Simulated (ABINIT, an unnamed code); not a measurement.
**Rb3Sb (Fm-3m): G0W0 on several meshes in ABINIT**

How does the mesh move the gap of Rb3Sb (Fm-3m)?

Calculated with ABINIT 10.8.3; LDA and many-body steps on it, plane waves.

### 1. The starting structure

The structure is cubic, space group Fm-3m (No. 225). Conventional cell: a = 8.863 Å, b = 8.863 Å, c = 8.863 Å, α = 90.00°, β = 90.00°, γ = 90.00°. Rb has 8 Rb at 3.84 Å nearest. Nearest to Rb lie 4 Rb at 3.84 Å and 4 Sb at 3.84 Å. Nearest to Sb lie 8 Rb at 3.84 Å. Farther neighbours are not listed.

Structure file:

```cif
data_structure
_symmetry_space_group_name_H-M 'Fm-3m'
_symmetry_Int_Tables_number 225
_cell_length_a 8.8632
_cell_length_b 8.8632
_cell_length_c 8.8632
_cell_angle_alpha 90.000
_cell_angle_beta 90.000
_cell_angle_gamma 90.000
_cell_volume 696.25
loop_
_atom_site_label
_atom_site_type_symbol
_atom_site_symmetry_multiplicity
_atom_site_Wyckoff_symbol
_atom_site_fract_x
_atom_site_fract_y
_atom_site_fract_z
_atom_site_occupancy
Rb1 Rb 4 a 0.00000 0.00000 0.00000 1
Rb2 Rb 8 c 0.25000 0.25000 0.75000 1
Sb1 Sb 4 b 0.50000 0.00000 0.00000 1
```

The cell and positions are those that the Materials Project relaxed with its own functionals (PBE, PBE+U or r2SCAN), kept fixed. Spin-orbit coupling is left out unless a step names it.

### 2. Empty states on the mesh, 2×2×2 mesh, 333 bands

This step: ABINIT 10.8.3; DFT, LDA, plane waves, norm-conserving pseudopotentials.

The sums over transitions need many empty states on a uniform mesh; this step solves for them.

run.abi

```
acell 3*1.0 Angstrom
rprim 
  0.000000000000 4.431586290100 4.431586290100
  4.431586290100 0.000000000000 4.431586290100
  4.431586290100 4.431586290100 0.000000000000
ntypat 2
znucl 37 51
natom 4
typat 1 1 1 2
xred 
  0.000000000000 0.000000000000 0.000000000000
  0.750000000000 0.750000000000 0.750000000000
  0.250000000000 0.250000000000 0.250000000000
  0.500000000000 0.500000000000 0.500000000000
pp_dirpath "pseudos"
pseudos "Rb.upf, Sb.upf"
ecut 36
ngkpt 2 2 2
nshiftk 1
shiftk 0 0 0
kptopt 1
chksymbreak 0
iscf -2
irdden 1
istwfk *1
nband 333
nbdbuf 30
tolwfr 1e-09
nstep 60
prtvol 0
indata_prefix "in"
outdata_prefix "out"
tmpdata_prefix "tmp"
```

The run is started by

```
$ OMP_NUM_THREADS=1 mpirun -n 4 abinit run.abi > log
```

Numbers of over 12 decimals in the logs are rounded to 6 here.

What it wrote:

```text
.Version 10.8.3 of ABINIT. v10.8.2 released Aug 2026.

 Symmetries : space group Fm -3 m (#225); Bravais cF (face-center cubic)
[... echo of the input left out ...]
== DATASET  1 ==================================================================
-   mpi_nproc: 4, omp_nthreads: 1 (-1 if OMP is not activated)
-    --> not optimal distribution: autoparal keyword recommended in input file <--

--- !DatasetInfo
iteration_state: {dtset: 1, }
dimensions: {natom: 4, nkpt: 3, mband: 333, nsppol: 1, nspinor: 1, nspden: 1, mpw: 12150, }
cutoff_energies: {ecut:  36.0, pawecutdg:  -1.0, }
[...]
2.81208    2.81208    2.81208    2.81213    2.81213    2.81213    2.81492    2.81762
   2.81762    2.81762    2.81992    2.81992    2.81992    2.84023    2.87428    2.87429
   2.87440    2.88439    2.88537    2.91652    2.91757
 prteigrs : prtvol=0 or 1, do not print more k-points.

== END DATASET(S) ==============================================================
================================================================================

 -outvars: echo values of variables after computation  --------
            nband         333
             nkpt           3
          spgroup         225
 [... the other variables as echoed above ...]

 Calculation completed.
```

Elapsed: 5.5 min, on 4 MPI ranks of Arm Neoverse V1, shared host; peak memory 0.64 GiB.

Numbers from this step:

```
gap                                                           : 0.2740 eV
k of the valence top                                          : 0.5, 0.5, 0
k of the conduction bottom                                    : 0, 0, 0
least direct gap                                              : 0.4400 eV
k points computed                                             : 3
lowest point of the top converged band, above the valence top : 72.6555 eV
```

On this mesh the gap is 0.274 eV.

The density comes from a self-consistent run that is not shown.

### 3. Screening, 2×2×2 mesh, 136 bands, screening to 114.3 eV

The RPA dielectric matrix is built and inverted for each q.

This step: RPA screening on LDA, plane waves, norm-conserving pseudopotentials.

run.abi, as its differences from that of step 2:

```diff
@@ -22,10 +22,11 @@
 chksymbreak 0
-iscf -2
-irdden 1
 istwfk *1
-nband 333
-nbdbuf 30
-tolwfr 1e-09
-nstep 60
-prtvol 0
+occopt 1
+irdwfk 1
+optdriver 3
+nband 136
+ecuteps 4.2
+inclvkb 2
+awtr 1
+symchi 1
 indata_prefix "in"
```

What it wrote:

```text
.Version 10.8.3 of ABINIT. v10.8.2 released Aug 2026.

 Symmetries : space group Fm -3 m (#225); Bravais cF (face-center cubic)
[... echo of the input left out ...]
== DATASET  1 ==================================================================
-   mpi_nproc: 4, omp_nthreads: 1 (-1 if OMP is not activated)

--- !DatasetInfo
iteration_state: {dtset: 1, }
dimensions: {natom: 4, nkpt: 3, mband: 136, nsppol: 1, nspinor: 1, nspden: 1, mpw: 12150, }
cutoff_energies: {ecut:  36.0, pawecutdg:  -1.0, }
electrons: {nelect:   4.20000000E+01, charge:   0.00000000E+00, occopt:   1.00000000E+00, tsmear:   1.00000000E-02, }

 SCREENING: Calculation of the susceptibility and dielectric matrices

 Based on a program developped by R.W. Godby, V. Olevano, G. Onida, and L. Reining.
 Incorporated in ABINIT by V. Olevano, G.-M. Rignanese, and M. Torrent.
.Using double precision arithmetic ; gwpc =  8

[... cell and pseudopotentials left out ...]
--------------------------------------------------------------------------------

 ==== K-mesh for the wavefunctions ====
 Number of points in the irreducible wedge :     3
[... list of points left out ...]
 Together with 48 symmetry operations and time-reversal symmetry
 yields     8 points in the full Brillouin Zone.

 ==== Q-mesh for the screening function ====
 Number of points in the irreducible wedge :     3
[... list of points left out ...]
 Together with 48 symmetry operations and time-reversal symmetry
 yields     8 points in the full Brillouin Zone.

 setmesh: FFT mesh size selected  =    45x   45x   45
          total number of points  =        91125

 vcoul_init : cutoff-mode = AUXILIARY_FUNCTION
 q-points for optical limit:   1
     1)      0.000010    0.000020    0.000030

- screening: taking advantage of time-reversal symmetry
- Maximum band index for partially occupied states nbvw = 21
- Remaining bands to be divided among processors   nbcw = 115
- Number of bands treated by each node ~28

 Number of electrons calculated from density =   42.0000; Expected =   42.0000
 average of density, n =  0.035756
 r_s =    1.8830
 omega_plasma =   18.2401 [eV]

 calculating chi0 at frequencies [eV] :
  1    0.000000E+00    0.000000E+00
  2    0.000000E+00    1.824014E+01

--------------------------------------------------------------------------------
  q-point number  1        q = ( 0.000000, 0.000000, 0.000000) [r.l.u.]
--------------------------------------------------------------------------------
[... chi0 elements left out ...]
 For q-point:  0.000010 0.000020 0.000030
  dielectric constant = 135.5645
  dielectric constant without local fields = 160.6584

  Average fulfillment of the sum rule on Im[epsilon] for q-point    1 :     66.73  [%]
[... wings left out ...]
  q-point number  2        q = ( 0.500000, 0.000000, 0.000000) [r.l.u.]
--------------------------------------------------------------------------------
[... chi0 elements left out ...]
  Average fulfillment of the sum rule on Im[epsilon] for q-point    2 :     73.04  [%]

 [... 1 further q-points ...]
```

Wall time 31 s (4 MPI ranks); peak memory 1.6 GiB.

Numbers from this step:

| Item | Value |
| --- | --- |
| ε∞ with local fields, on this mesh, along the program's q direction | 135.6 |
| the same without local fields | 160.7 |
| plasma frequency | 18.24 eV |
| plane waves in the screening matrix | 531 |

Local fields lower ε∞ by 16 %. The value itself is an artefact of the mesh, where one narrow direct gap carries too much weight.

### 4. 2×2×2

The self-energy is evaluated for the states that the input lists, and the levels follow from it, in one-shot runs by the linearised quasiparticle equation.

This step: G0W0 on LDA, plane waves, norm-conserving pseudopotentials.

run.abi, as its differences from that of step 3:

```diff
@@ -25,8 +25,17 @@
 irdwfk 1
-optdriver 3
+optdriver 4
 nband 136
+gwcalctyp 0
+ecutsigx 36
+symsigma 1
+nkptgw 2
+kptgw 
+  0.5000000000 0.5000000000 0.0000000000
+  0.0000000000 0.0000000000 0.0000000000
+bdgw 
+  20 23
+  19 24
 ecuteps 4.2
-inclvkb 2
-awtr 1
-symchi 1
+irdscr 1
+ppmodel 1
 indata_prefix "in"
```

What it wrote:

```text
.Version 10.8.3 of ABINIT. v10.8.2 released Aug 2026.

 Symmetries : space group Fm -3 m (#225); Bravais cF (face-center cubic)
[... echo of the input left out ...]
== DATASET  1 ==================================================================
-   mpi_nproc: 4, omp_nthreads: 1 (-1 if OMP is not activated)

--- !DatasetInfo
iteration_state: {dtset: 1, }
dimensions: {natom: 4, nkpt: 3, mband: 136, nsppol: 1, nspinor: 1, nspden: 1, mpw: 12150, }
cutoff_energies: {ecut:  36.0, pawecutdg:  -1.0, }
electrons: {nelect:   4.20000000E+01, charge:   0.00000000E+00, occopt:   1.00000000E+00, tsmear:   1.00000000E-02, }

 SIGMA: Calculation of the GW corrections

 Based on a program developped by R.W. Godby, V. Olevano, G. Onida, and L. Reining.
 Incorporated in ABINIT by V. Olevano, G.-M. Rignanese, and M. Torrent.
.Using double precision arithmetic ; gwpc =  8

[... cell and pseudopotentials left out ...]
--------------------------------------------------------------------------------

 ==== K-mesh for the wavefunctions ====
 Number of points in the irreducible wedge :     3
[... list of points left out ...]
 Together with 48 symmetry operations and time-reversal symmetry
 yields     8 points in the full Brillouin Zone.

 ==== Q-mesh for screening function ====
 Number of points in the irreducible wedge :     3
[... list of points left out ...]
 Together with 48 symmetry operations and time-reversal symmetry
 yields     8 points in the full Brillouin Zone.

 vcoul_init : cutoff-mode = AUXILIARY_FUNCTION
 q-points for optical limit:   1
     1)      0.000010    0.000020    0.000030
 setmesh: FFT mesh size selected  =    64x   64x   64
          total number of points  =       262144

 Number of electrons calculated from density =   42.0000; Expected =   42.0000
 average of density, n =  0.035756
 r_s =    1.8830
 omega_plasma =   18.2401 [eV]

 === KS Band Gaps ===
  >>>> For spin  1
   Minimum direct gap =   0.4399 [eV], located at k-point      :   0.0000  0.0000  0.0000
   Fundamental gap    =   0.2740 [eV], Top of valence bands at :   0.5000  0.5000  0.0000
                                       Bottom of conduction at :   0.0000  0.0000  0.0000
 SIGMA fundamental parameters:
 PLASMON POLE MODEL  1
 number of plane-waves for SigmaX                12039
 number of plane-waves for SigmaC and W            531
 number of plane-waves for wavefunctions         12039
 number of bands                                   136
 number of independent spin polarizations            1
 number of spinorial components                      1
 number of k-points in IBZ                           3
 number of q-points in IBZ                           3
 number of symmetry operations                      48
 number of k-points in BZ                            8
 number of q-points in BZ                            8
 number of frequencies for dSigma/dE                 9
 frequency step for dSigma/dE [eV]                0.25
 number of omega for Sigma on real axis              0
 max omega for Sigma on real axis  [eV]           0.00
 zcut for avoiding poles [eV]                     0.10

 EPSILON^-1 parameters (SCR file):
 dimension of the eps^-1 matrix on file            531
 dimension of the eps^-1 matrix used               531
 number of plane-waves for wavefunctions         12039
 number of bands                                   136
 number of q-points in IBZ                           3
 number of frequencies                               2
 number of real frequencies                          1
 number of imag frequencies                          1

 matrix elements of self-energy operator (all in [eV])

 Perturbative Calculation

--- !SelfEnergy_ee
iteration_state: {dtset: 1, }
kpoint     : [   0.500,    0.500,    0.000, ]
spin       : 1
KS_gap     :    1.339
QP_gap     :    2.178
Delta_QP_KS:    0.839
data: !SigmaeeData |
     Band     E0 <VxcDFT>   SigX SigC(E0)      Z dSigC/dE  Sig(E)    E-E0       E
       20   1.901  -9.889 -11.742   1.498   0.765  -0.308 -10.160  -0.271   1.630
       21   1.901  -9.889 -11.742   1.498   0.765  -0.308 -10.160  -0.271   1.630
       22   3.240  -7.488  -3.401  -3.368   0.791  -0.264  -6.920   0.568   3.808
       23   3.499  -7.407  -3.172  -3.444   0.793  -0.261  -6.780   0.627   4.126

--- !SelfEnergy_ee
iteration_state: {dtset: 1, }
kpoint     : [   0.000,    0.000,    0.000, ]
spin       : 1
KS_gap     :    0.440
QP_gap     :    1.252
Delta_QP_KS:    0.812
data: !SigmaeeData |
     Band     E0 <VxcDFT>   SigX SigC(E0)      Z dSigC/dE  Sig(E)    E-E0       E
       19   1.736  -9.612 -11.380   1.455   0.765  -0.306  -9.852  -0.240   1.496
       20   1.736  -9.612 -11.380   1.455   0.765  -0.306  -9.852  -0.240   1.496
       21   1.736  -9.612 -11.380   1.455   0.765  -0.306  -9.852  -0.240   1.496
       22   2.175  -7.917  -3.987  -3.207   0.791  -0.264  -7.345   0.573   2.748
       23   4.071  -7.505  -3.289  -3.373   0.794  -0.259  -6.835   0.670   4.741
       24   4.071  -7.505  -3.289  -3.373   0.794  -0.259  -6.835   0.670   4.741

== END DATASET(S) ==============================================================
================================================================================

 -outvars: echo values of variables after computation  --------
           etotal      0.0000000000E+00
            nband         136
             nkpt           3
          spgroup         225
 [... the other variables as echoed above ...]

 Calculation completed.
```

The job ended after 21 s (4 MPI ranks; peak memory 1.6 GiB).

Numbers from this step:

```yaml
g0w0_gap_on_the_points_computed: 1.118 eV
starting_gap_on_the_mesh: 0.2740 eV
k_of_the_valence_top: 0.5, 0.5, 0
k_of_the_conduction_bottom: 0, 0, 0
z_at_the_valence_top: 0.765
z_at_the_conduction_bottom: 0.791
least_direct_g0w0_gap_on_the_computed_points: 1.252 eV
```

The gap on the mesh goes from 0.27 eV to 1.12 eV, a correction of +0.84 eV.

### 5. Empty states on the mesh, 4×4×4 mesh, 148 bands

This step: DFT, LDA, plane waves, norm-conserving pseudopotentials.

run.abi, as its differences from that of step 4:

```diff
@@ -17,3 +17,3 @@
 ecut 36
-ngkpt 2 2 2
+ngkpt 4 4 4
 nshiftk 1
@@ -22,20 +22,10 @@
 chksymbreak 0
+iscf -2
+irdden 1
 istwfk *1
-occopt 1
-irdwfk 1
-optdriver 4
-nband 136
-gwcalctyp 0
-ecutsigx 36
-symsigma 1
-nkptgw 2
-kptgw 
-  0.5000000000 0.5000000000 0.0000000000
-  0.0000000000 0.0000000000 0.0000000000
-bdgw 
-  20 23
-  19 24
-ecuteps 4.2
-irdscr 1
-ppmodel 1
+nband 148
+nbdbuf 12
+tolwfr 1e-09
+nstep 60
+prtvol 0
 indata_prefix "in"
```

What it wrote:

```text
.Version 10.8.3 of ABINIT. v10.8.2 released Aug 2026.

 Symmetries : space group Fm -3 m (#225); Bravais cF (face-center cubic)
[... echo of the input left out ...]
== DATASET  1 ==================================================================
-   mpi_nproc: 4, omp_nthreads: 1 (-1 if OMP is not activated)

--- !DatasetInfo
iteration_state: {dtset: 1, }
dimensions: {natom: 4, nkpt: 8, mband: 148, nsppol: 1, nspinor: 1, nspden: 1, mpw: 12180, }
cutoff_energies: {ecut:  36.0, pawecutdg:  -1.0, }
[...]
1.39172    1.39172    1.43480    1.43480    1.43480    1.44633    1.44731    1.44731
   1.44731    1.46024    1.46024    1.46024    1.48724    1.48724    1.48724    1.53323
   1.53347    1.53398    1.54271    1.54475
 prteigrs : prtvol=0 or 1, do not print more k-points.

== END DATASET(S) ==============================================================
================================================================================

 -outvars: echo values of variables after computation  --------
            nband         148
             nkpt           8
          spgroup         225
 [... the other variables as echoed above ...]

 Calculation completed.
```

Run time: 2.6 min. Hardware: 4 MPI ranks; peak memory 0.64 GiB; 11 min of CPU time.

This step gave:

```
gap                                                           : 0.2740 eV
k of the valence top                                          : 0.5, 0.5, 0
k of the conduction bottom                                    : 0, 0, 0
least direct gap                                              : 0.4400 eV
k points computed                                             : 8
lowest point of the top converged band, above the valence top : 36.95 eV
```

On this mesh the gap is 0.274 eV.

### 6. Screening, 4×4×4 mesh, 136 bands, screening to 114.3 eV

This step: RPA screening on LDA, plane waves, norm-conserving pseudopotentials.

run.abi, as its differences from that of step 5:

```diff
@@ -22,10 +22,11 @@
 chksymbreak 0
-iscf -2
-irdden 1
 istwfk *1
-nband 148
-nbdbuf 12
-tolwfr 1e-09
-nstep 60
-prtvol 0
+occopt 1
+irdwfk 1
+optdriver 3
+nband 136
+ecuteps 4.2
+inclvkb 2
+awtr 1
+symchi 1
 indata_prefix "in"
```

What it wrote:

```text
.Version 10.8.3 of ABINIT. v10.8.2 released Aug 2026.

 Symmetries : space group Fm -3 m (#225); Bravais cF (face-center cubic)
[... echo of the input left out ...]
== DATASET  1 ==================================================================
-   mpi_nproc: 4, omp_nthreads: 1 (-1 if OMP is not activated)

--- !DatasetInfo
iteration_state: {dtset: 1, }
dimensions: {natom: 4, nkpt: 8, mband: 136, nsppol: 1, nspinor: 1, nspden: 1, mpw: 12180, }
cutoff_energies: {ecut:  36.0, pawecutdg:  -1.0, }
electrons: {nelect:   4.20000000E+01, charge:   0.00000000E+00, occopt:   1.00000000E+00, tsmear:   1.00000000E-02, }

 SCREENING: Calculation of the susceptibility and dielectric matrices

 Based on a program developped by R.W. Godby, V. Olevano, G. Onida, and L. Reining.
 Incorporated in ABINIT by V. Olevano, G.-M. Rignanese, and M. Torrent.
.Using double precision arithmetic ; gwpc =  8

[... cell and pseudopotentials left out ...]
--------------------------------------------------------------------------------

 ==== K-mesh for the wavefunctions ====
 Number of points in the irreducible wedge :     8
[... list of points left out ...]
 Together with 48 symmetry operations and time-reversal symmetry
 yields    64 points in the full Brillouin Zone.

 ==== Q-mesh for the screening function ====
 Number of points in the irreducible wedge :     8
[... list of points left out ...]
 Together with 48 symmetry operations and time-reversal symmetry
 yields    64 points in the full Brillouin Zone.

 setmesh: FFT mesh size selected  =    45x   45x   45
          total number of points  =        91125

 vcoul_init : cutoff-mode = AUXILIARY_FUNCTION
 q-points for optical limit:   1
     1)      0.000010    0.000020    0.000030

- screening: taking advantage of time-reversal symmetry
- Maximum band index for partially occupied states nbvw = 21
- Remaining bands to be divided among processors   nbcw = 115
- Number of bands treated by each node ~28

 Number of electrons calculated from density =   42.0000; Expected =   42.0000
 average of density, n =  0.035756
 r_s =    1.8830
 omega_plasma =   18.2401 [eV]

 calculating chi0 at frequencies [eV] :
  1    0.000000E+00    0.000000E+00
  2    0.000000E+00    1.824014E+01

--------------------------------------------------------------------------------
  q-point number  1        q = ( 0.000000, 0.000000, 0.000000) [r.l.u.]
--------------------------------------------------------------------------------
[... chi0 elements left out ...]
 For q-point:  0.000010 0.000020 0.000030
  dielectric constant =  24.2785
  dielectric constant without local fields =  27.1890

  Average fulfillment of the sum rule on Im[epsilon] for q-point    1 :     66.90  [%]
[... wings left out ...]
  q-point number  2        q = ( 0.250000, 0.000000, 0.000000) [r.l.u.]
--------------------------------------------------------------------------------
[... chi0 elements left out ...]
  Average fulfillment of the sum rule on Im[epsilon] for q-point    2 :     78.28  [%]

 [... 6 further q-points ...]
```

The job ended after 5.1 min (4 MPI ranks; peak memory 3.2 GiB).

Numbers from this step:

| Item | Value |
| --- | --- |
| ε∞ with local fields, on this mesh, along the program's q direction | 24.28 |
| the same without local fields | 27.19 |
| plasma frequency | 18.24 eV |
| plane waves in the screening matrix | 531 |

(Part 1 of 2 ends here.)

[Paths, hosts, dates, memory and timing lines, banners, echoed tables and standing remarks are left out of the program output.]

[Logs are printed without paths, hosts, clocks, repeated set-up lines and the standing remarks that a program may print on its own settings, such as how far it seeks lower states.]

[Runs of the session that timed out or met a known fault of the program may be left out.]

[Hosts, paths, dates, database ids (printed as entryN), source tags and the programs' standing remarks are cut or masked in the printed files.]

[G0W0 gaps are taken among the corrected bands and points alone; a level outside them can change the order at an edge.]

[Where the unnamed code stands beside ABINIT at settings called matched, ABINIT's density can come from a denser mesh and the files from another edition; pairs whose starting gaps differed by over 0.03 eV were left out, so agreement reads better than it is.]
